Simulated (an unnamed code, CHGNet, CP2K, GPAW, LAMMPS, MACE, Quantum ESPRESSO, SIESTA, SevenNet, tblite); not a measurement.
**CP2K runs on glassy 69SiO2-19Al2O3-6SrO-6Li2O (mol %) (106 atoms)**

How do the settings of CP2K change the result for glassy 69SiO2-19Al2O3-6SrO-6Li2O (mol %) (106 atoms)? A plane-wave run serves as the yardstick.

Program: CP2K 2026.2. Level of theory: the method is named at each step. Results are calculated unless marked as measured.

## 1. Set-up

The cell holds 106 atoms: 22 Si, 12 Al, 2 Sr, 4 Li and 66 O. Cell: a = 10.593 Å, b = 10.593 Å, c = 10.593 Å, α = 90.0°, β = 90.0°, γ = 90.0°. 106 atoms (22 Si, 12 Al, 2 Sr, 4 Li, 66 O) placed at random at 3.07 g/cm³, melted at 4000 K for 10 ps at fixed volume with the Morse and Coulomb pair potential with partial charges (Pedone, Malavasi, Menziani, Cormack and Segre, J. Phys. Chem. B 110, 11780 (2006)). Quenched from 4000 K to 300 K at 50 K/ps and fixed volume, held 5 ps.

The yardstick, on the same geometry:

```
method                                           : Kohn-Sham DFT, PBE, PAW, plane waves (unnamed code); cutoff 420 eV, Γ point, fermi-dirac smearing of 0.05 eV; PAW set soft_2
r.m.s. force component                           : 1.347 eV/Å
longest force                                    : 5.677 eV/Å
pressure                                         : 6.753 GPa
gap (highest filled to lowest empty level) : 3.279 eV
SCF cycles                                       : 9
time                                             : 11 s on 8 threads of Arm Neoverse V1, shared host
CPU time                                         : 78 s
```

## 2. PBE, DZVP-MOLOPT-SR, 800/50 Ry, OT DIIS

Method: Kohn-Sham DFT, PBE, GTH-PBE pseudopotentials, Gaussian and plane waves, DZVP-MOLOPT-SR-GTH, orbital transformation.

input.inp

```
&GLOBAL
  PROJECT cell
  RUN_TYPE ENERGY_FORCE
  PRINT_LEVEL LOW
&END GLOBAL
&FORCE_EVAL
  METHOD QS
  STRESS_TENSOR ANALYTICAL
  &DFT
    BASIS_SET_FILE_NAME BASIS_MOLOPT
    POTENTIAL_FILE_NAME GTH_POTENTIALS
    &MGRID
      CUTOFF 800
      REL_CUTOFF 50
      NGRIDS 5
    &END MGRID
    &QS
      EPS_DEFAULT 1.0E-12
    &END QS
    &SCF
      SCF_GUESS ATOMIC
      EPS_SCF 1.0E-06
      MAX_SCF 30
      &OT
        MINIMIZER DIIS
        PRECONDITIONER FULL_ALL
        ENERGY_GAP 0.001
      &END OT
      &OUTER_SCF
        EPS_SCF 1.0E-06
        MAX_SCF 8
      &END OUTER_SCF
      &PRINT
        &RESTART OFF
        &END RESTART
      &END PRINT
    &END SCF
    &XC
      &XC_FUNCTIONAL PBE
      &END XC_FUNCTIONAL
    &END XC
    &PRINT
      &MULLIKEN ON
      &END MULLIKEN
      &HIRSHFELD ON
        SHAPE_FUNCTION DENSITY
      &END HIRSHFELD
      &MO_CUBES
        NHOMO 1
        NLUMO 4
        WRITE_CUBE F
      &END MO_CUBES
    &END PRINT
  &END DFT
  &SUBSYS
    &CELL
      A 10.59320 0.00000 0.00000
      B 0.00000 10.59320 0.00000
      C 0.00000 0.00000 10.59320
    &END CELL
    &COORD
      SCALED
      Si 0.74727 0.68179 0.16106
      Si 0.13317 0.38035 0.42581
      Si 0.36192 0.91756 0.71849
      Si 0.75252 0.97896 0.52865
      Si 0.53450 0.56813 0.61881
      Si 0.62049 0.16968 0.25414
      Si 0.27253 0.45919 0.85625
      Si 0.84509 0.47558 0.99851
      Si 0.43804 0.71130 0.93241
      Si 0.87164 0.30778 0.23130
      Si 0.47196 0.92515 0.45376
      Si 0.89451 0.45648 0.56162
      Si 0.67349 0.50362 0.35373
      Si 0.13975 0.09629 0.68531
      Si 0.69056 0.76042 0.77594
      Si 0.36723 0.19812 0.49808
      Si 0.89968 0.05378 0.96424
      Si 0.48555 0.37729 0.13729
      Si 0.66363 0.95442 0.08992
      Si 0.33066 0.08404 0.04943
      Si 0.10738 0.86220 0.27904
      Si 0.38432 0.85015 0.20339
      Al 0.64476 0.24406 0.56034
      Al 0.42138 0.21193 0.78870
      Al 0.22289 0.60926 0.62034
      Al 0.18359 0.46377 0.13236
      Al 0.01407 0.62283 0.80252
      Al 0.64259 0.07034 0.81462
      Al 0.62180 0.38252 0.86153
      Al 0.03506 0.71073 0.04975
      Al 0.96790 0.73817 0.51432
      Al 0.97669 0.09845 0.41846
      Al 0.12773 0.22693 0.97559
      Al 0.14000 0.89848 0.89320
      Sr 0.90923 0.27071 0.74424
      Sr 0.35805 0.60524 0.35086
      Li 0.93398 0.87483 0.73366
      Li 0.99583 0.58671 0.26894
      Li 0.06234 0.11958 0.19048
      Li 0.69913 0.73149 0.46513
      O 0.37242 0.80532 0.82610
      O 0.96561 0.22265 0.30842
      O 0.37587 0.98994 0.16562
      O 0.08958 0.00230 0.34132
      O 0.79713 0.11004 0.86899
      O 0.47986 0.26283 0.57061
      O 0.99024 0.96036 0.87724
      O 0.62162 0.91885 0.48722
      O 0.38560 0.16838 0.94609
      O 0.58644 0.70601 0.88471
      O 0.53488 0.38748 0.99766
      O 0.73457 0.56412 0.07116
      O 0.41470 0.07176 0.44123
      O 0.35059 0.44685 0.15950
      O 0.09972 0.74548 0.89806
      O 0.71468 0.10164 0.61012
[... 46 atom lines left out ...]
      O 0.49852 0.23702 0.18638
      O 0.69879 0.64088 0.30104
      O 0.38515 0.60480 0.59984
      O 0.36551 0.58114 0.90232
    &END COORD
    &KIND Si
      BASIS_SET DZVP-MOLOPT-SR-GTH-q4
      POTENTIAL GTH-PBE-q4
    &END KIND
    &KIND Al
      BASIS_SET DZVP-MOLOPT-SR-GTH-q3
      POTENTIAL GTH-PBE-q3
    &END KIND
    &KIND Sr
      BASIS_SET DZVP-MOLOPT-SR-GTH-q10
      POTENTIAL GTH-PBE-q10
    &END KIND
    &KIND Li
      BASIS_SET DZVP-MOLOPT-SR-GTH-q3
      POTENTIAL GTH-PBE-q3
    &END KIND
    &KIND O
      BASIS_SET DZVP-MOLOPT-SR-GTH-q6
      POTENTIAL GTH-PBE-q6
    &END KIND
  &END SUBSYS
  &PRINT
    &FORCES ON
    &END FORCES
    &STRESS_TENSOR ON
    &END STRESS_TENSOR
  &END PRINT
&END FORCE_EVAL
```

Command:

```bash
> OMP_NUM_THREADS=1 mpirun -np 4 cp2k.psmp -i input.inp > output.txt
```

Numbers of over 12 decimals in the logs are rounded to 6 here.

What it wrote:

```text
CP2K| version string:                                       CP2K version 2026.2
 CP2K| Input file name                                                 input.inp
 GLOBAL| Basis set file name                                        BASIS_MOLOPT
 GLOBAL| Potential file name                                      GTH_POTENTIALS
 GLOBAL| Run type                                                   ENERGY_FORCE
 GLOBAL| Total number of message passing processes                             4
 GLOBAL| Number of threads for this process                                    1
 TOTAL NUMBERS AND MAXIMUM NUMBERS
  Total number of            - Atomic kinds:                                   5
                             - Atoms:                                        106
                             - Shell sets:                                   106
                             - Shells:                                       528
                             - Primitive Cartesian functions:                498
                             - Cartesian basis functions:                   1454
                             - Spherical basis functions:                   1352
  Maximum angular momentum of- Orbital basis functions:                        2
                             - Local part of the GTH pseudopotential:          6
                             - Non-local part of the GTH pseudopotential:      3
 SCF PARAMETERS         Density guess:                                    ATOMIC
                        max_scf:                                              30
                        eps_scf:                                        1.00E-06
                        Outer loop SCF in use
                        eps_scf                                         1.00E-06
                        max_scf                                                8
 Extrapolation method: initial_guess
 Number of electrons:                                                        552
[... lines left out ...]
  Step     Update method    Convergence         Total energy    Change
[... lines left out ...]
  Total energy:                                             -1266.322746
[... lines left out ...]
                                         using   7 DIIS vectors
                                         safer DIIS on
  Preconditioner : FULL_ALL            : diagonalization, state selective
  Precond_solver : DEFAULT
  stepsize       :    0.15000000                  energy_gap     :    0.00100000
  eps_taylor     :   0.10000E-15                  max_taylor     :             4
  ----------------------------------- OT ---------------------------------------
  Step     Update method    Convergence         Total energy    Change
[...]
3 OT DIIS     0.15E+00     0.00001107     -1266.3231038680 -5.08E-05
     4 OT DIIS     0.15E+00     0.00000061     -1266.3231056074 -1.74E-06
  *** SCF run converged in     4 steps ***
  Electronic density on regular grids:       -552.0000000000       -0.0000000000
  Core density on regular grids:              551.9999999996       -0.0000000004
  Total charge density on r-space grids:       -0.0000000005
  Total charge density g-space grids:          -0.0000000005
  Overlap energy of the core charge distribution:               1.48773e-06
  Self energy of the core charge distribution:              -3177.036278
  Core Hamiltonian energy:                                    891.598349
  Hartree energy:                                            1311.026595
  Exchange-correlation energy:                               -291.911773
  Total energy:                                             -1266.323106
  outer SCF iter =    2 RMS gradient =   0.61E-06 energy =      -1266.3231056074
  outer SCF loop converged in   2 iterations or   34 steps
 !-----------------------------------------------------------------------------!
                     Mulliken Population Analysis
 #  Atom  Element  Kind  Atomic population                           Net charge
       1     Si       1          3.198509                              0.801491
       2     Si       1          3.249824                              0.750176
       3     Si       1          3.103385                              0.896615
[...]
105     O        5          6.610901                             -0.610901
     106     O        5          6.436237                             -0.436237
 # Total charge                            552.000000                 -0.000000
 !-----------------------------------------------------------------------------!
 !-----------------------------------------------------------------------------!
                           Hirshfeld Charges
  #Atom  Element  Kind  Ref Charge     Population                    Net charge
      1       Si     1       4.000          3.478                         0.522
      2       Si     1       4.000          3.461                         0.539
      3       Si     1       4.000          3.416                         0.584
[...]
105       O      5       6.000          6.312                        -0.312
    106       O      5       6.000          6.266                        -0.266
  Total Charge                                                            0.000
 !-----------------------------------------------------------------------------!
  Eigenvalues of the occupied subspace spin            1
      -1.49312526     -1.46855289     -1.46560247     -1.44159350
      -1.12677469     -1.07841446     -0.63189139     -0.61684235
      -0.61477178     -0.59940063     -0.59488198     -0.59060098
[...]
0.15265939      0.15363738      0.16745601      0.16920391
 Fermi Energy [eV] :    4.604273
  Using OT eigensolver for additional unoccupied orbitals spin            1
  Lowest Eigenvalues of the unoccupied subspace spin            1
 OT| Eigensolver reached convergence in 277 iterations
       0.28524144      0.32375547      0.33150224      0.33581262
 HOMO - LUMO gap [eV] :    3.157542
 ENERGY| Total FORCE_EVAL ( QS ) energy [hartree]          -1266.323106
 FORCES| Atomic forces [hartree/bohr]
 FORCES|   Atom     x               y               z               |f|
 FORCES|      1  1.27893117E-02  2.43656796E-02 -1.97201273E-02   3.38546342E-02
 FORCES|      2  5.10747794E-02  2.15740833E-02  8.40812934E-03   5.60782560E-02
 FORCES|      3  1.82969897E-02  1.86086538E-02  2.45736624E-02   3.58458744E-02
[...]
FORCES|    105  2.08953476E-02  2.96009117E-03 -1.39626542E-02   2.53048098E-02
 FORCES|    106 -1.13683749E-02 -2.93908387E-02  1.24479800E-02   3.38823487E-02
 FORCES| Sum    -1.88262045E-03 -1.16648899E-03  1.24377707E-03
 FORCES| Total atomic force                                       2.54006648E-03
 STRESS| Analytical stress tensor [bar]
 STRESS|                        x                   y                   z
 STRESS|      x        5.62781144808E+04   2.12699171852E+04   2.15449163545E+04
 STRESS|      y        2.12699171852E+04   8.91831987893E+04  -2.15557888306E+04
 STRESS|      z        2.15449163545E+04  -2.15557888306E+04   5.78529959654E+04
 STRESS| 1/3 Trace                                             6.77714364119E+04
```

Banners, paths, timers and routine set-up lines are dropped from the logs unmarked, and long logs keep their key lines alone; longer cuts are marked.

Compared with the plane-wave run:

| Quantity | Value |
| --- | --- |
| r.m.s. force component | 1.364 eV/Å |
| r.m.s. difference of force components | 85.11 meV/Å |
| longest difference of force vectors | 330.9 meV/Å |
| force difference over r.m.s. force | 6.317 % |
| slope of forces against the reference's | 1.011 |
| correlation of force components | 0.9981 |
| gap (highest filled to lowest empty level) | 3.158 eV |
| gap difference | -0.1212 eV |
| pressure | 6.777 GPa |
| pressure difference | 0.0236 GPa |

Length of the force difference by element (eV/Å):

```tsv
element	atoms	mean	most
Al	12	0.12	0.24
Li	4	0.073	0.089
O	66	0.11	0.23
Si	22	0.22	0.33
Sr	2	0.12	0.14
```

The surroundings of Sr36, one of the 2 Sr atoms, nearest first, numbered as they follow in the input and with coordinates relative to it.

```tsv
atom	x	y	z	distance (Å)	bonds	Hirshfeld charge (e)	Fx	Fy	Fz (eV/Å)
Sr36	0.00	0.00	0.00	0.00	7	0.58	-0.05	-1.30	-0.68
O97	-1.80	-1.00	1.50	2.55	3	-0.34	0.41	0.76	-0.51
O75	-1.12	2.22	-0.77	2.61	3	-0.26	1.52	-1.34	0.46
O54	-0.08	-1.68	-2.03	2.63	3	-0.33	-0.71	0.39	0.72
O105	0.29	0.00	2.64	2.65	3	-0.31	1.07	0.15	-0.72
O62	1.15	2.39	-0.18	2.66	3	-0.24	0.92	-0.96	-0.09
O67	2.52	-0.86	1.36	2.99	4	-0.23	-1.57	0.38	1.26
O68	2.31	-1.57	-1.16	3.03	3	-0.28	-1.34	0.08	0.58
Si22	0.28	2.59	-1.56	3.04	4	0.55	-1.32	-0.63	-1.93
```

Forces lie 6.3 % from the reference's.

## 3. PBE, SZV-MOLOPT-SR, 800/50 Ry, TRS4 filter 1e-06, SCF 1e-06

Method: Kohn-Sham DFT, PBE, GTH-PBE pseudopotentials, Gaussian and plane waves, SZV-MOLOPT-SR-GTH, linear-scaling purification of the density matrix.

input.inp

```
&GLOBAL
  PROJECT cell
  RUN_TYPE ENERGY_FORCE
  PRINT_LEVEL LOW
&END GLOBAL
&FORCE_EVAL
  METHOD QS
  STRESS_TENSOR ANALYTICAL
  &DFT
    BASIS_SET_FILE_NAME BASIS_MOLOPT
    POTENTIAL_FILE_NAME GTH_POTENTIALS
    &MGRID
      CUTOFF 800
      REL_CUTOFF 50
      NGRIDS 5
    &END MGRID
    &QS
      EPS_DEFAULT 1.0E-10
      LS_SCF T
    &END QS
    &LS_SCF
      PURIFICATION_METHOD TRS4
      EPS_FILTER 1.0E-06
      EPS_SCF 1.0E-06
      MAX_SCF 60
      S_PRECONDITIONER ATOMIC
      MIXING_FRACTION 0.45
      REPORT_ALL_SPARSITIES F
    &END LS_SCF
    &XC
      &XC_FUNCTIONAL PBE
      &END XC_FUNCTIONAL
    &END XC
    &PRINT
      &MULLIKEN ON
      &END MULLIKEN
    &END PRINT
  &END DFT
  &SUBSYS
    &CELL
      A 10.59320 0.00000 0.00000
      B 0.00000 10.59320 0.00000
      C 0.00000 0.00000 10.59320
    &END CELL
    &COORD
      Si 7.91598 7.22234 1.70614
      Si 1.41070 4.02912 4.51069
      Si 3.83389 9.71990 7.61111
      Si 7.97159 10.37032 5.60010
      Si 5.66207 6.01831 6.55518
      Si 6.57297 1.79745 2.69216
      Si 2.88696 4.86429 9.07043
      Si 8.95221 5.03791 10.57742
      Si 4.64025 7.53494 9.87721
      Si 9.23346 3.26038 2.45021
      Si 4.99957 9.80030 4.80677
      Si 9.47572 4.83558 5.94935
      Si 7.13441 5.33495 3.74713
      Si 1.48040 1.02002 7.25963
      Si 7.31524 8.05528 8.21969
      Si 3.89014 2.09872 5.27626
      Si 9.53049 0.56970 10.21439
      Si 5.14353 3.99671 1.45434
      Si 7.02997 10.11036 0.95254
      Si 3.50275 0.89025 0.52362
[... 82 atom lines left out ...]
      O 5.28092 2.51080 1.97436
      O 7.40242 6.78897 3.18898
      O 4.07997 6.40677 6.35423
      O 3.87192 6.15613 9.55846
    &END COORD
    &KIND Si
      BASIS_SET SZV-MOLOPT-SR-GTH-q4
      POTENTIAL GTH-PBE-q4
    &END KIND
    &KIND Al
      BASIS_SET SZV-MOLOPT-SR-GTH-q3
      POTENTIAL GTH-PBE-q3
    &END KIND
    &KIND Sr
      BASIS_SET SZV-MOLOPT-SR-GTH-q10
      POTENTIAL GTH-PBE-q10
    &END KIND
    &KIND Li
      BASIS_SET SZV-MOLOPT-SR-GTH-q3
      POTENTIAL GTH-PBE-q3
    &END KIND
    &KIND O
      BASIS_SET SZV-MOLOPT-SR-GTH-q6
      POTENTIAL GTH-PBE-q6
    &END KIND
  &END SUBSYS
  &PRINT
    &FORCES ON
    &END FORCES
    &STRESS_TENSOR ON
    &END STRESS_TENSOR
  &END PRINT
&END FORCE_EVAL
```

Command:

```bash
> OMP_NUM_THREADS=2 cp2k.psmp -i input.inp > output.txt
```

What it wrote:

```text
CP2K| version string:                                       CP2K version 2026.2
 CP2K| Input file name                                                 input.inp
 GLOBAL| Basis set file name                                        BASIS_MOLOPT
 GLOBAL| Potential file name                                      GTH_POTENTIALS
 GLOBAL| Run type                                                   ENERGY_FORCE
 GLOBAL| Total number of message passing processes                             1
 GLOBAL| Number of threads for this process                                    2
 TOTAL NUMBERS AND MAXIMUM NUMBERS
  Total number of            - Atomic kinds:                                   5
                             - Atoms:                                        106
[... lines left out ...]
 Re-scaling the density matrix to get the right number of electrons
[... lines left out ...]
 SCF run converged in     5 steps.
 !-----------------------------------------------------------------------------!
                     Mulliken Population Analysis
 #  Atom  Element  Kind  Atomic population                           Net charge
       1     Si       1          2.362167                              1.637833
       2     Si       1          2.481925                              1.518075
       3     Si       1          2.395184                              1.604816
[...]
105     O        5          6.876378                             -0.876378
     106     O        5          6.825671                             -0.825671
 # Total charge                            552.000382                 -0.000382
 !-----------------------------------------------------------------------------!
 ENERGY| Total FORCE_EVAL ( QS ) energy [hartree]          -1258.836662
 FORCES| Atomic forces [hartree/bohr]
 FORCES|   Atom     x               y               z               |f|
 FORCES|      1 -1.88868076E-02  5.46911012E-02 -9.90453448E-03   5.87020260E-02
 FORCES|      2  4.99026914E-02 -9.02757089E-03  1.05998230E-02   5.18086083E-02
 FORCES|      3  6.20876919E-03 -1.06844303E-02  2.51418450E-02   2.80146075E-02
[...]
FORCES|    105 -1.48260390E-02  1.27332373E-02 -2.20162402E-02   2.94391168E-02
 FORCES|    106 -1.77959639E-02 -4.56091546E-02  1.25001370E-02   5.05286527E-02
 FORCES| Sum    -1.97197549E-03 -1.64037157E-03  1.67429236E-03
 FORCES| Total atomic force                                       3.06312930E-03
 STRESS| Analytical stress tensor [bar]
 STRESS|                        x                   y                   z
 STRESS|      x        2.93748913276E+05   1.07506822969E+04   2.09866153703E+04
 STRESS|      y        1.07506822969E+04   3.33118736735E+05  -3.28986204423E+04
 STRESS|      z        2.09866153703E+04  -3.28986204423E+04   2.91304418515E+05
 STRESS| 1/3 Trace                                             3.06057356176E+05
```

Compared with the plane-wave run:

| Property | Result |
| --- | --- |
| r.m.s. force component | 2.077 eV/Å |
| r.m.s. difference of force components | 1069 meV/Å |
| longest difference of force vectors | 3855 meV/Å |
| force difference over r.m.s. force | 79.34 % |
| slope of forces against the reference's | 1.374 |
| correlation of force components | 0.891 |
| pressure | 30.61 GPa |
| pressure difference | 23.85 GPa |
| energy less the same-level run's | 0.0538 meV/atom |
| r.m.s. force difference from the same-level run | 10.31 meV/Å |

This is a coarse setting, run to see what it loses.

Against the first run (6.3 %), the force difference from the reference is 79 % (5 SCF steps against 34).

(Part 1 of 3 ends here.)

[Also dropped from logs without a mark: logging warnings of Python, and SIESTA's first energy breakdown and zero terms.]

[Logs are printed without paths, hosts, clocks, repeated set-up lines and the standing remarks that a program may print on its own settings, such as how far it seeks lower states.]

[Hosts, paths, dates, database ids (printed as entryN), source tags and the programs' standing remarks are cut or masked in the printed files.]

[This study's Quantum ESPRESSO runs used version 7.5.]
